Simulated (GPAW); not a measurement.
# Inequivalent k-points of an 8×8×8 mesh for rhombohedral WS₂

A band-structure program solves the electronic problem once for each k-point that symmetry doesn't relate to another, so the number of such points largely sets the cost of a run. The case here is the rhombohedral form of the layered crystal WS₂, space group R3m, with three atoms in the cell and a Γ-centred mesh. The crystal has no inversion centre, and the student's solution goes wrong over what follows from that.

| quantity | symbol | value | unit | origin |
| --- | --- | --- | --- | --- |
| divisions along reciprocal vector 1 | n_1 | 8 | – | setting of the run |
| divisions along reciprocal vector 2 | n_2 | 8 | – | setting of the run |
| divisions along reciprocal vector 3 | n_3 | 8 | – | setting of the run |
| order of the point group | ∣P∣ | 6 | – | from the space group |
| order of the group acting on k (point group with k → −k added) | ∣G∣ | 12 | – | from the space group |
| mesh points with k ≡ −k | F(I) | 8 | – | 2 for each even division and 1 for each odd one, multiplied |

## Student's solution (contains a mistake)

The mesh has

N = n₁ n₂ n₃ = 8 × 8 × 8 = 512 points.

The point group has six operations: the identity, two threefold rotations and three mirrors. There is no inversion centre, so k and −k are different points. A general point therefore has six images, and

N/∣P∣ = 512/6 = 85.3.

Points on symmetry elements have fewer images, so this is a lower bound. At least 86 points must be calculated.

## Tutor's comments: k and −k without an inversion centre

The size of the mesh is right, and so is the argument that points on symmetry elements make such a division a lower bound. The divisor is wrong, because time reversal has been forgotten, and so the number 85.3 is no bound at all. A missing inversion centre is a fact about the positions of the atoms; time reversal moves no atom and still links k with −k.

Two checks would have shown the slip. The program's list of irreducible points is shorter than the supposed lower bound, which is impossible for a true bound. One could also compare the levels at some general k with those at −k: they are equal, although none of the six operations joins the two points.

## Which points share their energies

If R is a point operation of the crystal, the Hamiltonian commutes with the corresponding space-group operation, which turns a Bloch state at k into one at Rk. Hence

E_n(Rk) = E_n(k).

A fractional translation in the operation changes only the phase of the state, so a glide plane counts as a mirror and a screw axis as a rotation.

In a non-magnetic crystal the time-reversed state is also a solution, and it belongs to −k:

E_n(−k) = E_n(k).

Spin–orbit coupling, which is strong in tungsten, doesn't spoil this. Time reversal then flips the spin as well, but the set of levels at −k is still the set at k.

The group G acting on k is thus the point group with k → −k added, and ∣G∣ = 12. The mirrors belong to the crystal itself. The inversion, the twofold rotations and the threefold rotoinversions of G enter only through time reversal.

A general point has twelve images, so the rough division is

N/∣G∣ = 512/12 = 42.7.

This is the correct lower bound.

## Points that stay in place

For the exact count, write the mesh points as

k = (m₁b₁ + m₂b₂ + m₃b₃)/8,

where b₁, b₂, b₃ are the reciprocal vectors of the rhombohedral cell. Each m is an integer from 0 to 7, and values that differ by 8 denote the same point. Threefold rotations permute the three m cyclically, a mirror exchanges two of them, and inversion changes all the signs. The numbers F(R) of fixed points follow:

- A mirror needs two equal m and leaves the third free: 8 × 8 = 64.
- A twofold rotation exchanges two m and changes all signs. Two m must be opposite and the third must be 0 or 4: 8 × 2 = 16.
- Inversion needs every m to be 0 or 4: 2 × 2 × 2 = 8.
- A threefold rotation needs three equal m: 8.
- A threefold rotoinversion needs three equal m, all 0 or all 4: 2.

The value 4 counts because −4 and 4 differ by a whole reciprocal vector. A search that asked for Rk = k exactly, without allowing for a reciprocal vector, would miss these cases.

operations of G on this mesh, gathered by kind and by the number of mesh points that each leaves in place (from the rotation matrices in the basis of the cell: F counts the solutions of (Rᵀ − 1)k = integer vector on the mesh):

| kind of operation | number of operations | fixed points F of each | product |
| --- | --- | --- | --- |
| identity | 1 | 512 | 512 |
| mirror | 3 | 64 | 192 |
| twofold rotation | 3 | 16 | 48 |
| inversion | 1 | 8 | 8 |
| threefold rotation | 2 | 8 | 16 |
| threefold rotoinversion | 2 | 2 | 4 |

## The exact count

The sum of F(R) over all operations counts the pairs (R, k) in which R leaves k in place. A point with s distinct images is left in place by ∣G∣/s operations, so the s points of one such set contribute ∣G∣ pairs together. Dividing by ∣G∣ gives the number of sets, which is Burnside's lemma:

N_irr = (1/∣G∣) Σ_R F(R).

Adding the last column of the table gives

Σ_R F(R) = 512 + 192 + 48 + 8 + 16 + 4 = 780,

and therefore

N_irr = 780/12 = 65.

The mesh has 65 inequivalent k-points. The mirrors alone add 192/12 = 16 points to the rough value. On a mesh with n divisions each way, the three mirrors add 3n² to the n³ of the identity, a relative correction of 3/n. The rough division therefore improves only slowly as the mesh is refined.

The saving against the full mesh is

N/N_irr = 512/65 = 7.88,

which is a share

η = 7.88/12 = 0.66

of the ideal factor of twelve.

If every point operation except the identity were lost and time reversal kept, the count would be

N_TR = (N + F(I))/2 = (512 + 8)/2 = 260,

four times the value for the undistorted crystal.

## Against the program's list

| quantity | this estimate | held against | unit | estimate less reference |
| --- | --- | --- | --- | --- |
| irreducible k-points, against the number that the program reduced the mesh to | 65 | 65 (a) | – | 0 |
| rough estimate, against the same number | 42.7 | 65 (a) | – | −22.3 (−34 %) |

(a) Full calculation: GPAW 26.7.0, DFT, LDA, plane waves, PAW.

The reference is the number to which the program reduced the mesh before solving for the electrons. The exact count must reproduce it, and does. The agreement shows that the program recognised all six point operations and used time reversal; it says nothing about the quality of the density functional. The starting structure of the run came from the Crystallography Open Database, with the geometry measured by diffraction.

The rough division is low by about a third. The cause is shown by the table: the division treats every point as general, and most of the shortfall comes from the mirror planes.

## Planning a run

The time for a ground-state run is close to proportional to N_irr. For a request of computer time the rough division is good enough if the result is doubled, since the true count here is about one and a half times the estimate.

Sharing the points among groups of processors bears no such error. If all points take equal time, 13 groups with five points each are evenly loaded. With 64 groups, one group has to treat two points while the others wait, and the run takes about twice as long as with 65.

The count holds only while the symmetry does. A displaced atom, a general strain or an applied electric field can raise it as far as N_TR, and a magnetic order that also removes the equality of k and −k can raise it to the full N. A series of distorted structures should therefore be budgeted from its own symmetry, not from that of the perfect crystal.

Wall times in the study that this comes from, which may hold more runs than are used here (GPAW, LDA, WS2, 3 atoms, k-mesh 8×8×8, cutoff 450 eV), all on 4 MPI ranks of Intel Xeon 6975P-C (Granite Rapids), shared host:

| run | bands | wall time |
| --- | --- | --- |
| SCF | – | 11 s |
| states at fixed density | 60 | 26 s |

Each time is that of one step. Some steps read the files of earlier runs, which need not all be listed here.
